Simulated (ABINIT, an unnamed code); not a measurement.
# Li3OCl (Pm-3m): Bethe-Salpeter spectra with ABINIT, part 3 of 3

Aim: the absorption spectrum of Li3OCl (Pm-3m) with electron-hole interaction, and what each part of the kernel does.

ABINIT 10.8.3 and the unnamed code; PBEsol and many-body steps on it, plane waves. Known limits of the many-body steps: not at the basis limit; coarse k mesh; bindings not settled in the k mesh.

So far. Step 8 (Dielectric constant by perturbation theory): The field response gives a mean ε∞ of 3.19, which the model screening below takes as its input. Step 10 (Empty states on the mesh, 4×4×4 mesh, 28 bands): On this mesh the gap is 4.815 eV.

### Step 12. Empty states on the mesh, 6×6×6 mesh, 28 bands

This step: DFT, PBEsol, plane waves, norm-conserving pseudopotentials.

run.abi reads:

```
acell 3*1.0 Angstrom
rprim 
  3.908337000000 0.000000000000 0.000000000000
  0.000000000000 3.908337000000 0.000000000000
  0.000000000000 0.000000000000 3.908337000000
ntypat 3
znucl 3 17 8
natom 5
typat 1 1 1 2 3
xred 
  0.000000000000 0.500000000000 0.500000000000
  0.500000000000 0.000000000000 0.500000000000
  0.500000000000 0.500000000000 0.000000000000
  0.000000000000 0.000000000000 0.000000000000
  0.500000000000 0.500000000000 0.500000000000
pp_dirpath "pseudos"
pseudos "Li.upf, Cl.upf, O.upf"
ecut 36
ngkpt 6 6 6
nshiftk 1
shiftk 0.11 0.21 0.31
kptopt 3
chksymbreak 0
iscf -2
irdden 1
istwfk *1
nband 28
nbdbuf 4
tolwfr 1e-09
nstep 60
prtvol 0
indata_prefix "in"
outdata_prefix "out"
tmpdata_prefix "tmp"
```

Started as:

```bash
> OMP_NUM_THREADS=1 mpirun -n 4 abinit run.abi > log
```

Numbers of over 12 decimals in the logs are rounded to 6 here.

Output:

```text
.Version 10.8.3 of ABINIT. v10.8.2 released Aug 2026.

 Symmetries : space group Pm -3 m (#221); Bravais cP (primitive cubic)
[... echo of the input left out ...]
== DATASET  1 ==================================================================
-   mpi_nproc: 4, omp_nthreads: 1 (-1 if OMP is not activated)

--- !DatasetInfo
iteration_state: {dtset: 1, }
dimensions: {natom: 5, nkpt: 216, mband: 28, nsppol: 1, nspinor: 1, nspden: 1, mpw: 4184, }
cutoff_energies: {ecut:  36.0, pawecutdg:  -1.0, }
[...]
0.02636    0.02821    0.02879    0.21942    0.29987    0.30187    0.45840    0.46183
   0.46847    0.47524    0.48041    0.49463    0.52241    0.53873    0.53937    0.78301
   0.78624    0.78751    0.79624    0.80067
 prteigrs : prtvol=0 or 1, do not print more k-points.

== END DATASET(S) ==============================================================
================================================================================

 -outvars: echo values of variables after computation  --------
            nband          28
             nkpt         216
          spgroup         221
 [... the other variables as echoed above ...]

 Calculation completed.
```

Hardware: 4 MPI ranks of Arm Neoverse N1, shared host.

This step gave:

* gap: 4.704 eV
* k of the valence top: 0.0183, -0.465, -0.4483
* k of the conduction bottom: 0.0183, 0.035, 0.0517
* least direct gap: 4.790 eV
* k points computed: 216
* lowest point of the top converged band, above the valence top: 16.43 eV

On this mesh the gap is 4.704 eV.

### Step 13. Denser, shifted k mesh (6×6×6)

This step: Bethe-Salpeter equation on PBEsol with a scissors shift, plane waves, norm-conserving pseudopotentials.

Changes to run.abi since step 12:

```diff
@@ -23,10 +23,23 @@
 chksymbreak 0
-iscf -2
+istwfk *1
+occopt 1
+irdwfk 1
+optdriver 99
+bs_calctype 1
+mbpt_sciss 2.113 eV
+bs_loband 7
+nband 17
+bs_exchange_term 1
+bs_coulomb_term 21
+bs_coupling 0
+bs_algorithm 2
+bs_freq_mesh 0 13 0.1 eV
+zcut 0.15 eV
+ecuteps 3
+ecutwfn 18
+inclvkb 2
+mdf_epsinf 3.19
 irdden 1
-istwfk *1
-nband 28
-nbdbuf 4
-tolwfr 1e-09
-nstep 60
-prtvol 0
+bs_haydock_niter 300
+bs_haydock_tol -0.02 0
 indata_prefix "in"
```

Output:

```text
.Version 10.8.3 of ABINIT. v10.8.2 released Aug 2026.

 Symmetries : space group Pm -3 m (#221); Bravais cP (primitive cubic)
[... echo of the input left out ...]
== DATASET  1 ==================================================================
-   mpi_nproc: 4, omp_nthreads: 1 (-1 if OMP is not activated)

--- !DatasetInfo
iteration_state: {dtset: 1, }
dimensions: {natom: 5, nkpt: 216, mband: 17, nsppol: 1, nspinor: 1, nspden: 1, mpw: 1481, }
cutoff_energies: {ecut:  18.0, pawecutdg:  -1.0, }
[...]
0.1000   2.8819   0.0010   2.4883   0.0004   2.8311   0.0009
   0.2000   2.8828   0.0019   2.4887   0.0009   2.8320   0.0018
[...]
0.8000   2.9021   0.0078   2.4977   0.0036   2.8498   0.0072
   0.9000   2.9076   0.0088   2.5002   0.0041   2.8550   0.0082

== END DATASET(S) ==============================================================
================================================================================

 -outvars: echo values of variables after computation  --------
           etotal      0.0000000000E+00
            nband          17
             nkpt         216
          spgroup         221
 [... the other variables as echoed above ...]

 Calculation completed.
```

Numbers from this step:

- direct gap of the transition levels: 6.902 eV
- transitions in the window: 6480
- Coulomb term of one mesh cell: 0.5460 eV

### Step 14. First band above the last

Changes to run.abi since step 13:

```diff
@@ -18,6 +18,6 @@
 ecut 36
-ngkpt 6 6 6
+ngkpt 4 4 4
 nshiftk 1
-shiftk 0.11 0.21 0.31
-kptopt 3
+shiftk 0 0 0
+kptopt 1
 chksymbreak 0
@@ -29,17 +29,14 @@
 mbpt_sciss 2.113 eV
-bs_loband 7
-nband 17
+bs_loband 14
+nband 13
 bs_exchange_term 1
-bs_coulomb_term 21
+bs_coulomb_term 11
 bs_coupling 0
-bs_algorithm 2
-bs_freq_mesh 0 13 0.1 eV
+bs_algorithm 1
+bs_freq_mesh 0 10 0.1 eV
 zcut 0.15 eV
-ecuteps 3
+ecuteps 3.6
 ecutwfn 18
 inclvkb 2
-mdf_epsinf 3.19
-irdden 1
-bs_haydock_niter 300
-bs_haydock_tol -0.02 0
+irdscr 1
 indata_prefix "in"
```

Output:

```text
.Version 10.8.3 of ABINIT. v10.8.2 released Aug 2026.

 Symmetries : space group Pm -3 m (#221); Bravais cP (primitive cubic)
================================================================================
 Values of the parameters that define the memory need of the present run
     intxc =       0    ionmov =       0      iscf =       7    lmnmax =       6
     lnmax =       6     mgfft =      30  mpssoang =       3    mqgrid =    3001
     natom =       5  nloc_mem =       1    nspden =       1   nspinor =       1
    nsppol =       1      nsym =      48    n1xccc =    2501    ntypat =       3
    occopt =       1   xclevel =       2
-    mband =          13        mffmem =           1         mkmem =           3
       mpw =        1492          nfft =       27000          nkpt =          10
================================================================================
  Rough estimation (10% accuracy) of disk space for files :
================================================================================

--------------------------------------------------------------------------------
------------- Echo of variables that govern the present computation ------------
--------------------------------------------------------------------------------
 -outvars: echo values of preprocessed input variables --------
            acell      1.8897261259E+00  1.8897261259E+00  1.8897261259E+00 Bohr

     bs_algorithm           1
     bs_freq_mesh      0.00000000E+00  3.67493222E-01  3.67493222E-03 Hartree
        bs_loband          14
      chksymbreak           0
             ecut      1.80000000E+01 Hartree
          ecuteps      3.60000000E+00 Hartree
          ecutwfn      1.80000000E+01 Hartree
-          fftalg         312
           irdscr           1
[...]
Together with 48 symmetry operations and time-reversal symmetry
 yields    64 points in the full Brillouin Zone.

 vcoul_init : cutoff-mode = AUXILIARY_FUNCTION
 q-points for optical limit:   1
     1)      0.000010    0.000020    0.000030
 setmesh: FFT mesh size selected  =    24x   24x   24
          total number of points  =        13824

 ==== Fundamental parameters for the solution of the Bethe-Salpeter equation: ====
 Algorithm: Direct diagonalization.
 Dimension of the v, W matrices,  npweps  = 123
 Cutoff for the wavefunctions,    npwwfn  = 1419
 Number of k-points in the IBZ,   nkibz   = 10
 Highest empty band included,     nband   = 13
 === Spin UP ===
 Number of resonant transitions          0
 Lowest occupied state                   14
 Highest occupied state                  11
 Lowest unoccupied state                 12
 Highest unoccupied state                13
 Minimum frequency [eV]           Emin    =   0.00
 Maximum frequency [eV]           Emax    =  10.00
 Frequency step [eV]              dE      =   0.10
 Lorentzian broadening [eV]       eta     =   0.15
 RPA L0 with KS energies and KS wavefunctions
 Scissors operator energy [eV] =          2.11
 Local fields effects (v term) included
 Excitonic effects (W term) included
 Full W_GG' included
 W is read from an external SCR file
 Resonant-only calculation (Hermitian case)

 Calculating epsilon_Macro(q-->0,w), along the following directions:
 q = (  1.175469  0.000000  0.000000) [r.l.u.]
 q = (  0.000000  1.175469  0.000000) [r.l.u.]
 q = (  0.000000  0.000000  1.175469) [r.l.u.]
 q = (  1.175469  0.000000  0.000000) [r.l.u.]
 q = (  0.000000  1.175469  0.000000) [r.l.u.]
 q = (  0.000000  0.000000  1.175469) [r.l.u.]
 Number of electrons calculated from density =   21.9814; Expected =   22.0000
 average of density, n =  0.054561
 r_s =    1.6356
 omega_plasma =   22.5319 [eV]

. Writing resonant excitonic Hamiltonian on file out_BSR; file size=   0.00 [Gb].

--- !ERROR
message: |
    Wrong number of transitions: my_hsize= 0

--- !ERROR
message: |
    Wrong number of transitions: my_hsize= 0

--- from the log ---
Wrong number of transitions: my_hsize= 0
```

The run stopped with an error.

The program's words: Wrong number of transitions: my_hsize= 0

The fault put into this input: a window without a filled band.

### Step 15. The runs together

```csv
run,mesh,transitions,broadening (eV),direct gap (eV),lowest state (eV),binding (eV),mesh cell's term (eV),tallest peak (eV),height
triplet (no exchange term),4×4×4,1152,0.15,6.825,5.926,0.898,0.867,-,-
beyond Tamm-Dancoff,4×4×4,1152,0.15,6.825,5.950,0.875,0.867,7.90,5.85
RPA with local fields (no direct term),4×4×4,2304,0.15,6.825,-,-,-,9.90,5.42
model screening,4×4×4,2304,0.15,6.825,-,-,0.819,6.90,6.44
shifted k mesh (4×4×4),4×4×4,2304,0.15,6.994,-,-,0.819,6.50,7.51
"denser, shifted k mesh (6×6×6)",6×6×6,6480,0.15,6.902,-,-,0.546,6.50,8.53
```

### Step 16. Results

* triplet (no exchange term): lowest state 5.926 eV (not settled in the k mesh)
* beyond Tamm-Dancoff: lowest state 5.950 eV (not settled in the k mesh)
* RPA with local fields (no direct term): tallest peak 9.9 eV
* model screening: tallest peak 6.9 eV
* shifted k mesh (4×4×4): tallest peak 6.5 eV
* denser, shifted k mesh (6×6×6): tallest peak 6.5 eV

What this shows: On the 4×4×4 mesh the lowest exciton lies at 5.926 eV, 0.898 eV below the direct gap; one cell of the mesh carries a screened Coulomb term of 0.87 eV, so this binding is not shown settled. Beyond Tamm-Dancoff, against «triplet (no exchange term)»: the lowest state moves by +0.024 eV (keys changed: bs_exchange_term and bs_coupling). Shifted k mesh (4×4×4), against «model screening (4×4×4)»: the tallest peak goes from 6.90 eV to 6.50 eV (keys changed: shiftk, kptopt and ecuteps). Denser, shifted k mesh (6×6×6), against «shifted k mesh (4×4×4)»: the tallest peak stays (keys changed: ngkpt, bs_loband and the band window). For «beyond Tamm-Dancoff» the program prints the energy to 0.01 eV alone, so further digits and smaller shifts mean nothing. A rigid shift treats all transitions alike. In the G0W0 table the openings from the upper filled bands to the empty bands at the same k run from +2.17 to +2.40 eV (median +2.35), where the shift is +2.11 eV, so peaks stand off by such differences. Lines within a few meV of each other can be one level split by numerical noise, or distinct levels. Screening is static and electronic alone, and only transitions inside the band window count. The 4×4×4 mesh is coarse for this cell, which bears on the long-range parts of exchange and screening.

[Paths, hosts, dates, memory and timing lines, banners, echoed tables and standing remarks are left out of the program output.]

[Logs are printed without paths, hosts, clocks, repeated set-up lines and the standing remarks that a program may print on its own settings, such as how far it seeks lower states.]

[Runs of the session that timed out or met a known fault of the program may be left out.]

[Hosts, paths, dates, database ids (printed as entryN), source tags and the programs' standing remarks are cut or masked in the printed files.]

[G0W0 gaps are taken among the corrected bands and points alone; a level outside them can change the order at an edge.]

[Where the unnamed code stands beside ABINIT at settings called matched, ABINIT's density can come from a denser mesh and the files from another edition; pairs whose starting gaps differed by over 0.03 eV were left out, so agreement reads better than it is.]
